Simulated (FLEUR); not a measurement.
# MnPSe3: which magnetic order is lowest, part 2 of 2

Aim: find out whether MnPSe3 carries moments, and which collinear order costs least.

FLEUR MaX-R8.1; PBE with U = 4 eV on Mn d; all-electron FLAPW, Dirac cores, scalar-relativistic bands.

So far. Step 2 (Order 1, typed as ferro ++): After 19 cycles the largest moment stands at 4.67 μB.

**3. Order 2, typed as antiferro +-**

Another pattern of signs weighs the neighbour shells otherwise.

inp.xml reads:

```
<?xml version="1.0" encoding="UTF-8" standalone="no"?>
<fleurInput fleurInputVersion="0.39">
   <comment>
      MnPSe3
   </comment>
   <calculationSetup>
      <cutoffs Kmax="4.4" Gmax="13.2" GmaxXC="13.2" numbands="0"/>
      <scfLoop itmax="120" minDistance="0.0001" maxIterBroyd="15" imix="Anderson" alpha="0.05" precondParam="0.0" spinf="2.0" sdNocoIR="T"/>
      <coreElectrons ctail="T" frcor="F" kcrel="0" coretail_lmax="0"/>
      <xcFunctional name="pbe" relativisticCorrections="F"/>
      <magnetism jspins="2"/>
      <soc l_soc="F" theta="0.0" phi="0.0" spav="F"/>
      <expertModes spex="0" secvar="F"/>
      <geometryOptimization l_f="F" forcealpha="1.0" forcemix="BFGS" epsdisp="0.00001" epsforce="0.00001"/>
      <ldaU l_linMix="F" mixParam="0.05" spinf="1.0"/>
   </calculationSetup>
   <cell>
      <bzIntegration valenceElectrons="136.0" mode="hist" fermiSmearingEnergy="0.00183747">
         <kPointListSelection listName="default-1"/>
         <xi:include xmlns:xi="http://www.w3.org/2001/XInclude" href="kpts.xml"> </xi:include>
      </bzIntegration>
      <xi:include xmlns:xi="http://www.w3.org/2001/XInclude" href="sym.xml"> </xi:include>
      <bulkLattice scale="1.0">
         <bravaisMatrix>
            <row-1>    6.0467086853120273     3.4910688871736784    13.0494991719732827</row-1>
            <row-2>   -6.0467086853120273     3.4910688871736784    13.0494991719732827</row-2>
            <row-3>    0.0000000000000000    -6.9821377743473567    13.0494991719732827</row-3>
         </bravaisMatrix>
      </bulkLattice>
   </cell>
   <atomSpecies>
      <species name="Manganese 4.500" element="Mn" atomicNumber="25">
         <mtSphere radius="2.59" gridPoints="857" logIncrement="0.014"/>
         <atomicCutoffs lmax="10" lnonsphr="8"/>
         <electronConfig flipSpins="F">
            <coreConfig>(1s1/2) (2s1/2) (2p1/2) (2p3/2)</coreConfig>
            <valenceConfig>(3s1/2) (3p1/2) (3p3/2) (4s1/2) (3d3/2) (3d5/2)</valenceConfig>
            <stateOccupation state="(3d3/2)" spinUp="1.75" spinDown="0.25"/>
            <stateOccupation state="(3d5/2)" spinUp="3.0" spinDown="0.0"/>
         </electronConfig>
         <energyParameters s="4" p="4" d="3" f="4"/>
         <ldaU l="2" U="4.0" J="0.0" l_amf="F"/>
         <lo type="SCLO" l="0" n="3" eDeriv="0"/>
         <lo type="SCLO" l="1" n="3" eDeriv="0"/>
      </species>
      <species name="Manganese -4.500" element="Mn" atomicNumber="25">
         <mtSphere radius="2.59" gridPoints="857" logIncrement="0.014"/>
         <atomicCutoffs lmax="10" lnonsphr="8"/>
         <electronConfig flipSpins="F">
            <coreConfig>(1s1/2) (2s1/2) (2p1/2) (2p3/2)</coreConfig>
            <valenceConfig>(3s1/2) (3p1/2) (3p3/2) (4s1/2) (3d3/2) (3d5/2)</valenceConfig>
            <stateOccupation state="(3d3/2)" spinUp="0.25" spinDown="1.75"/>
            <stateOccupation state="(3d5/2)" spinUp="0.0" spinDown="3.0"/>
         </electronConfig>
         <energyParameters s="4" p="4" d="3" f="4"/>
         <ldaU l="2" U="4.0" J="0.0" l_amf="F"/>
         <lo type="SCLO" l="0" n="3" eDeriv="0"/>
         <lo type="SCLO" l="1" n="3" eDeriv="0"/>
      </species>
      <species name="Phosphorous (P)" element="P" atomicNumber="15">
         <mtSphere radius="1.6" gridPoints="529" logIncrement="0.021"/>
         <atomicCutoffs lmax="6" lnonsphr="4"/>
         <electronConfig flipSpins="F">
            <coreConfig>(1s1/2) (2s1/2) (2p1/2) (2p3/2)</coreConfig>
            <valenceConfig>(3s1/2) (3p1/2) (3p3/2)</valenceConfig>
            <stateOccupation state="(3p1/2)" spinUp="0.500000" spinDown="0.500000"/>
            <stateOccupation state="(3p3/2)" spinUp="1.000000" spinDown="1.000000"/>
         </electronConfig>
         <energyParameters s="3" p="3" d="3" f="4"/>
      </species>
      <species name="Selenium (Se)" element="Se" atomicNumber="34">
         <mtSphere radius="2.45" gridPoints="811" logIncrement="0.015"/>
         <atomicCutoffs lmax="10" lnonsphr="8"/>
         <electronConfig flipSpins="F">
            <coreConfig>(1s1/2) (2s1/2) (2p1/2) (2p3/2) (3s1/2) (3p1/2) (3p3/2)</coreConfig>
            <valenceConfig>(4s1/2) (3d3/2) (3d5/2) (4p1/2) (4p3/2)</valenceConfig>
            <stateOccupation state="(4p1/2)" spinUp="0.666667" spinDown="0.666667"/>
            <stateOccupation state="(4p3/2)" spinUp="1.333333" spinDown="1.333333"/>
         </electronConfig>
         <energyParameters s="4" p="4" d="3" f="4"/>
      </species>
   </atomSpecies>
   <atomGroups>
      <atomGroup species="Manganese 4.500">
         <relPos label="                   1">-.1676171400 -.1676171400 -.1676171400</relPos>
         <force calculate="T" relaxXYZ="TTT"/>
      </atomGroup>
      <atomGroup species="Manganese -4.500">
         <relPos label="                   2">.1676171400 .1676171400 .1676171400</relPos>
         <force calculate="T" relaxXYZ="TTT"/>
      </atomGroup>
      <atomGroup species="Phosphorous (P)">
         <relPos label="                   3">-.4464206100 -.4464206100 -.4464206100</relPos>
         <force calculate="T" relaxXYZ="TTT"/>
      </atomGroup>
      <atomGroup species="Phosphorous (P)">
         <relPos label="                   4">.4464206100 .4464206100 .4464206100</relPos>
         <force calculate="T" relaxXYZ="TTT"/>
      </atomGroup>
      <atomGroup species="Selenium (Se)">
         <relPos label="                   5">.4151439300 -.2505862000 .0889330100</relPos>
         <relPos label="                   6">.0889330100 .4151439300 -.2505862000</relPos>
         <relPos label="                   7">-.2505862000 .0889330100 .4151439300</relPos>
         <force calculate="T" relaxXYZ="TTT"/>
      </atomGroup>
      <atomGroup species="Selenium (Se)">
         <relPos label="                   8">-.4151439300 .2505862000 -.0889330100</relPos>
         <relPos label="                   9">-.0889330100 -.4151439300 .2505862000</relPos>
         <relPos label="                  10">.2505862000 -.0889330100 -.4151439300</relPos>
         <force calculate="T" relaxXYZ="TTT"/>
      </atomGroup>
   </atomGroups>
   <output dos="F" band="F" slice="F">
      <bandDOS minEnergy="-.5*Htr" maxEnergy="0.5*Htr" sigma="0.015" storeEVData="T"/>
      <plotting iplot="0" polar="F">
         <plot TwoD="T" vec1="  1.0  0.0  0.0" vec2="  0.0  1.0  0.0" vec3="  0.0  0.0  1.0" zero="  0.0  0.0  0.0" file="plot"/>
      </plotting>
      <moessbauerParams electricFieldGradient="F" isomerShift="F" coreHyperfine="F" valenceHyperfine="F"/>
   </output>
</fleurInput>
```

crystal.txt reads:

```
MnPSe3
&input film=F cartesian=F /
3.19978043728  1.84739409681  6.90549757560
-3.19978043728  1.84739409681  6.90549757560
0.00000000000  -3.69478819362  6.90549757560
1.8897261246
1.0 1.0 1.0

10
25 0.83238286000  0.83238286000  0.83238286000 : 4.500
25 0.16761714000  0.16761714000  0.16761714000 : -4.500
15 0.55357939000  0.55357939000  0.55357939000
15 0.44642061000  0.44642061000  0.44642061000
34 0.41514393000  0.74941380000  0.08893301000
34 0.08893301000  0.41514393000  0.74941380000
34 0.74941380000  0.08893301000  0.41514393000
34 0.58485607000  0.25058620000  0.91106699000
34 0.91106699000  0.58485607000  0.25058620000
34 0.25058620000  0.91106699000  0.58485607000

&kpt div1=4 div2=4 div3=4 gamma=T /
```

The run is started by

```sh
$ OMP_NUM_THREADS=1 inpgen -f crystal.txt > inpgen.log  # inp.xml is then edited as shown
$ OMP_NUM_THREADS=1 mpirun -n 4 fleur_MPI > fleur.log
```

The log of the run:

```text
[banner, memory and clock lines left out]
Welcome to FLEUR        (www.flapw.de)
      MaX-Release 8.1          (www.max-centre.eu)

 ========== k-point set info ==========
 Selected k-point list: default-1
 k-point list type: mesh
 0 x 0 x 0
 Number of k points: 16

 ------------Calculation Setup---------------------------
 Number of PE/node        :            4
 Number of OMP-threads    :            1
 k-points in parallel     :            4
 pe's per k-point         :            1
 No of k-point loops      :            4
 Eigenvalue solver        :       lapack
 Number of basis functions:         2473
 Approximate size of matrices (H+S) per k-point:         0.182 GB
 no density matrix found ... skipping LDA+U
 Reset of history
 Iteration:     1   Distance:       6.18751114 me/bohr^3
 Iteration:     2   Distance:       5.65387358 me/bohr^3
 Iteration:     3   Distance:       5.32191510 me/bohr^3
 Iteration:     4   Distance:       2.73453272 me/bohr^3
 Iteration:     5   Distance:       1.24168551 me/bohr^3
 Iteration:     6   Distance:       0.82948930 me/bohr^3
 Iteration:     7   Distance:       0.34694203 me/bohr^3
 Iteration:     8   Distance:       0.27304276 me/bohr^3
 Iteration:     9   Distance:       0.08009956 me/bohr^3
 Iteration:    10   Distance:       0.05527822 me/bohr^3
 Iteration:    11   Distance:       0.04452175 me/bohr^3
 Iteration:    12   Distance:       0.00687840 me/bohr^3
 Iteration:    13   Distance:       0.00526524 me/bohr^3
 Iteration:    14   Distance:       0.00223875 me/bohr^3
 Iteration:    15   Distance:       0.00042227 me/bohr^3
 Iteration:    16   Distance:       0.00045421 me/bohr^3
 Iteration:    17   Distance:       0.00041346 me/bohr^3
 Iteration:    18   Distance:       0.00027006 me/bohr^3
 Iteration:    19   Distance:       0.00014123 me/bohr^3
 Iteration:    20   Distance:       0.00003038 me/bohr^3

 ********************************************************************
 Run finished successfully
 Stop message:
   all done
 ********************************************************************

--- out.xml (last complete iteration) ---
<iteration numberForCurrentRun="   20" overallNumber="   20">
         [... left out ...]
         <bandgap value="2.0407332408" units="eV"/>
         <sumValenceSingleParticleEnergies value="-124.4529192110" units="Htr"/>
         <FermiEnergy value="0.1747997216" units="Htr"/>
         <valenceDensity>
            <mtCharges spin="1">
               <mtCharge atomType="1" total="9.2253207" s="1.1885628" p="3.1879481" d="4.8320731" f="0.0135205"/>
               <mtCharge atomType="2" total="4.5726710" s="1.1418286" p="3.1517844" d="0.2611307" f="0.0142218"/>
               <mtCharge atomType="3" total="0.7825069" s="0.3354790" p="0.4050544" d="0.0403606" f="0.0014401"/>
               <mtCharge atomType="4" total="0.7826180" s="0.3355616" p="0.4050989" d="0.0403451" f="0.0014396"/>
               <mtCharge atomType="5" total="7.3461316" s="0.8363351" p="1.4877276" d="5.0107560" f="0.0085559"/>
               <mtCharge atomType="6" total="7.3465356" s="0.8364012" p="1.4881266" d="5.0107259" f="0.0085330"/>
            </mtCharges>
            <mtCharges spin="2">
               <mtCharge atomType="1" total="4.5726738" s="1.1418306" p="3.1517861" d="0.2611302" f="0.0142215"/>
               <mtCharge atomType="2" total="9.2253216" s="1.1885632" p="3.1879486" d="4.8320732" f="0.0135204"/>
               <mtCharge atomType="3" total="0.7826173" s="0.3355618" p="0.4050980" d="0.0403451" f="0.0014396"/>
               <mtCharge atomType="4" total="0.7825077" s="0.3354789" p="0.4050553" d="0.0403606" f="0.0014401"/>
               <mtCharge atomType="5" total="7.3465341" s="0.8364016" p="1.4881246" d="5.0107259" f="0.0085331"/>
               <mtCharge atomType="6" total="7.3461306" s="0.8363348" p="1.4877271" d="5.0107560" f="0.0085558"/>
            </mtCharges>
            <spinDependentCharge spin="1" total="68.0000000" interstitial="8.5588818" mtSpheres="59.4411182"/>
            <spinDependentCharge spin="2" total="68.0000000" interstitial="8.5588854" mtSpheres="59.4411146"/>
            <totalCharge value="136.0000000000"/>
         </valenceDensity>
         [... left out ...]
         <magneticMomentsInMTSpheres units="muBohr">
            <globalMagMoment atomType="1" vec="0.00000   0.00000   4.65265"/>
            <localMagMoment atomType="1" vec="0.00000   0.00000   4.65265"/>
            <globalMagMoment atomType="2" vec="0.00000   0.00000  -4.65265"/>
            <localMagMoment atomType="2" vec="0.00000   0.00000  -4.65265"/>
            <globalMagMoment atomType="3" vec="0.00000   0.00000  -0.00011"/>
            <localMagMoment atomType="3" vec="0.00000   0.00000  -0.00011"/>
            <globalMagMoment atomType="4" vec="0.00000   0.00000   0.00011"/>
            <localMagMoment atomType="4" vec="0.00000   0.00000   0.00011"/>
            <globalMagMoment atomType="5" vec="0.00000   0.00000  -0.00040"/>
            <localMagMoment atomType="5" vec="0.00000   0.00000  -0.00040"/>
            <globalMagMoment atomType="6" vec="0.00000   0.00000   0.00041"/>
            <localMagMoment atomType="6" vec="0.00000   0.00000   0.00041"/>
         </magneticMomentsInMTSpheres>
         [... left out ...]
         <totalEnergy value="   -17582.7902287954" units="Htr">
            <sumOfEigenvalues value="   -10172.5639375827">
               <coreElectrons value="-10048.1110183716"/>
               <valenceElectrons value="-124.4529192110"/>
            </sumOfEigenvalues>
            <densityCoulombPotentialIntegral value="-27252.5967531105"/>
            <densityEffectivePotentialIntegral value="-28136.1472653567"/>
            <chargeDenXCDenIntegral value="-679.5746917948"/>
            <FockExchangeEnergyValence value="0.0000000000"/>
            <FockExchangeEnergyCore value="0.0000000000"/>
         [... left out ...]
            <dftUCorrection value="-0.6900944475"/>
            <tkbTimesEntropy value="0.0000000000"/>
            <freeEnergy value="-17582.7902287954"/>
            <extrapolationTo0K value="-17582.7902287954"/>
         </totalEnergy>
         [... left out ...]
         <ldaUDensityMatrixConvergence>
            <distance spin="1" distance="0.000001"/>
            <distance spin="2" distance="0.000001"/>
         </ldaUDensityMatrixConvergence>
         <densityConvergence units="me/bohr^3">
            <chargeDensity spin="1" distance="0.0000172629"/>
            <chargeDensity spin="2" distance="0.0000172592"/>
            <overallChargeDensity distance="0.0000303786"/>
            <spinDensity distance="0.0000163988"/>
         </densityConvergence>
      </iteration>
```

Wall time 19 min (4 MPI ranks of AMD EPYC 9R14 (Zen 4), shared host); peak memory 2.1 GiB.

Spin moment in the muffin-tin sphere by atom:

```tsv
atom	spin moment in the muffin-tin sphere (μB)
Mn1	4.65
Mn2	-4.65
P3	0.00
P4	0.00
Se5	0.00
Se6	0.00
Se7	0.00
Se8	0.00
Se9	0.00
Se10	0.00
```

This step gave:

```yaml
free_energy: -478452.0962 eV
program_s_band_gap_on_this_mesh_in_a_metal_only_a_level_spacing: 2.041 eV
magnetization: 0 μB
final_state: antiferromagnetic
```

It lies 19.5 meV a seeded atom under the first start, and its largest moment is 4.65 μB against 4.67 μB.

**4. Run 3 (no spin polarisation)**

A spinless run shows what the cell costs with no moments; under a U that can hold a penalty on part-filled orbitals beside the lost exchange.

Edit inp.xml of step 3 so:

```diff
@@ -10,3 +10,3 @@
       <xcFunctional name="pbe" relativisticCorrections="F"/>
-      <magnetism jspins="2"/>
+      <magnetism jspins="1"/>
       <soc l_soc="F" theta="0.0" phi="0.0" spav="F"/>
@@ -31,3 +31,3 @@
    <atomSpecies>
-      <species name="Manganese 4.500" element="Mn" atomicNumber="25">
+      <species name="Manganese (Mn)" element="Mn" atomicNumber="25">
          <mtSphere radius="2.59" gridPoints="857" logIncrement="0.014"/>
@@ -37,18 +37,4 @@
             <valenceConfig>(3s1/2) (3p1/2) (3p3/2) (4s1/2) (3d3/2) (3d5/2)</valenceConfig>
-            <stateOccupation state="(3d3/2)" spinUp="1.75" spinDown="0.25"/>
-            <stateOccupation state="(3d5/2)" spinUp="3.0" spinDown="0.0"/>
-         </electronConfig>
-         <energyParameters s="4" p="4" d="3" f="4"/>
-         <ldaU l="2" U="4.0" J="0.0" l_amf="F"/>
-         <lo type="SCLO" l="0" n="3" eDeriv="0"/>
-         <lo type="SCLO" l="1" n="3" eDeriv="0"/>
-      </species>
-      <species name="Manganese -4.500" element="Mn" atomicNumber="25">
-         <mtSphere radius="2.59" gridPoints="857" logIncrement="0.014"/>
-         <atomicCutoffs lmax="10" lnonsphr="8"/>
-         <electronConfig flipSpins="F">
-            <coreConfig>(1s1/2) (2s1/2) (2p1/2) (2p3/2)</coreConfig>
-            <valenceConfig>(3s1/2) (3p1/2) (3p3/2) (4s1/2) (3d3/2) (3d5/2)</valenceConfig>
-            <stateOccupation state="(3d3/2)" spinUp="0.25" spinDown="1.75"/>
-            <stateOccupation state="(3d5/2)" spinUp="0.0" spinDown="3.0"/>
+            <stateOccupation state="(3d3/2)" spinUp="1.000000" spinDown="1.000000"/>
+            <stateOccupation state="(3d5/2)" spinUp="1.500000" spinDown="1.500000"/>
          </electronConfig>
@@ -83,7 +69,4 @@
    <atomGroups>
-      <atomGroup species="Manganese 4.500">
+      <atomGroup species="Manganese (Mn)">
          <relPos label="                   1">-.1676171400 -.1676171400 -.1676171400</relPos>
-         <force calculate="T" relaxXYZ="TTT"/>
-      </atomGroup>
-      <atomGroup species="Manganese -4.500">
          <relPos label="                   2">.1676171400 .1676171400 .1676171400</relPos>
@@ -93,5 +76,2 @@
          <relPos label="                   3">-.4464206100 -.4464206100 -.4464206100</relPos>
-         <force calculate="T" relaxXYZ="TTT"/>
-      </atomGroup>
-      <atomGroup species="Phosphorous (P)">
          <relPos label="                   4">.4464206100 .4464206100 .4464206100</relPos>
@@ -103,5 +83,2 @@
          <relPos label="                   7">-.2505862000 .0889330100 .4151439300</relPos>
-         <force calculate="T" relaxXYZ="TTT"/>
-      </atomGroup>
-      <atomGroup species="Selenium (Se)">
          <relPos label="                   8">-.4151439300 .2505862000 -.0889330100</relPos>
```

Edit crystal.txt of step 3 so:

```diff
@@ -9,4 +9,4 @@
 10
-25 0.83238286000  0.83238286000  0.83238286000 : 4.500
-25 0.16761714000  0.16761714000  0.16761714000 : -4.500
+25 0.83238286000  0.83238286000  0.83238286000
+25 0.16761714000  0.16761714000  0.16761714000
 15 0.55357939000  0.55357939000  0.55357939000
```

The log of the run:

```text
[banner, memory and clock lines left out]
Welcome to FLEUR        (www.flapw.de)
      MaX-Release 8.1          (www.max-centre.eu)

 ========== k-point set info ==========
 Selected k-point list: default-1
 k-point list type: mesh
 0 x 0 x 0
 Number of k points: 16

 [... set-up left out ...]
 no density matrix found ... skipping LDA+U
 Reset of history
 Iteration:     1   Distance:      20.25114673 me/bohr^3
 Iteration:     2   Distance:      16.94282740 me/bohr^3
 Iteration:     3   Distance:      15.24536166 me/bohr^3
 Iteration:     4   Distance:      15.27984548 me/bohr^3
[...]
<sumOfEigenvalues value="   -10173.4203934530">
               <coreElectrons value="-10049.4407094323"/>
               <valenceElectrons value="-123.9796840207"/>
            </sumOfEigenvalues>
         [... left out ...]
            <freeEnergy value="-17582.4651688251"/>
            <extrapolationTo0K value="-17582.4633870998"/>
         </totalEnergy>
         [... left out ...]
         <ldaUDensityMatrixConvergence>
            <distance spin="1" distance="0.000008"/>
         </ldaUDensityMatrixConvergence>
         <densityConvergence units="me/bohr^3">
            <chargeDensity spin="1" distance="0.0000455853"/>
         </densityConvergence>
      </iteration>
```

Elapsed: 7.6 min, on 4 MPI ranks; peak memory 1.3 GiB; 30 min of CPU time.

Numbers from this step:

- free energy: -478443.2509 eV
- program's band gap on this mesh (in a metal only a level spacing): 0.01121 eV
- final state: non-magnetic (no spin polarisation)

It lies 4403 meV a seeded atom over the first start.

**5. Energies of the orders**

Free energies are divided by the number of seeded atoms.

Orders:

```tsv
start	final state	typed order kept	energy over the lowest (meV a seeded atom)	largest sphere moment (μB)	net moment (μB a primitive cell)	mesh matched	CPU time (s)
ferro ++	ferromagnetic	yes	19.5	4.673	10	yes	1681
antiferro +-	antiferromagnetic	yes	0	4.653	0	yes	4600
no spin polarisation	non-magnetic	-	4423	0	0	yes	1811
```

**6. Outcome**

```json
{
  "lowest state found": "antiferromagnetic (typed antiferro +-)",
  "largest site spin moment": "4.65 μB",
  "next finished state": "ferromagnetic, 19.5 meV a seeded atom higher",
  "spinless run over the lowest (under a U no clean measure of the moments)": "4423 meV a seeded atom"
}
```

What this shows: The lowest state found is antiferromagnetic, reached from the start antiferro +-, with moments up to 4.65 μB. The next finished state costs 19 meV a seeded atom. Under a U a spinless run can be left with part-filled orbitals, which the U penalises, or fall into a low-spin state, so its energy is no clean measure of what the moments gain. Only 3 starts were tried; other patterns of signs, canted and longer-period orders were not. Computed site moments are spin alone, inside the muffin-tin sphere; measured ones also hold the orbital part and what lies outside the sphere, and fluctuations can lower them. Core electrons leak out of the spheres (0.020 e), which costs some accuracy.

Computed beside measured:

| quantity | measured | PBE with U = 4 eV on Mn d |
| --- | --- | --- |
| moment (Mn) (μB) | 3.83 | 4.65 (+21.5 %) |

Measured values from arxiv:2010.08394 (2020).

How well it matches: The moment is off by +21.5 %. No cell relaxation is part of this session.

[Logs and program files are shortened in this print: banners, set-up blocks, solver, clock and traceback lines can be left out without a mark of their own.]

[Logs are printed without paths, hosts, clocks, repeated set-up lines and the standing remarks that a program may print on its own settings, such as how far it seeks lower states.]

[Hosts, paths, dates, database ids (printed as entryN), source tags and the programs' standing remarks are cut or masked in the printed files.]

[Where a cell is said to come from a database of computed structures, the database is the Materials Project.]
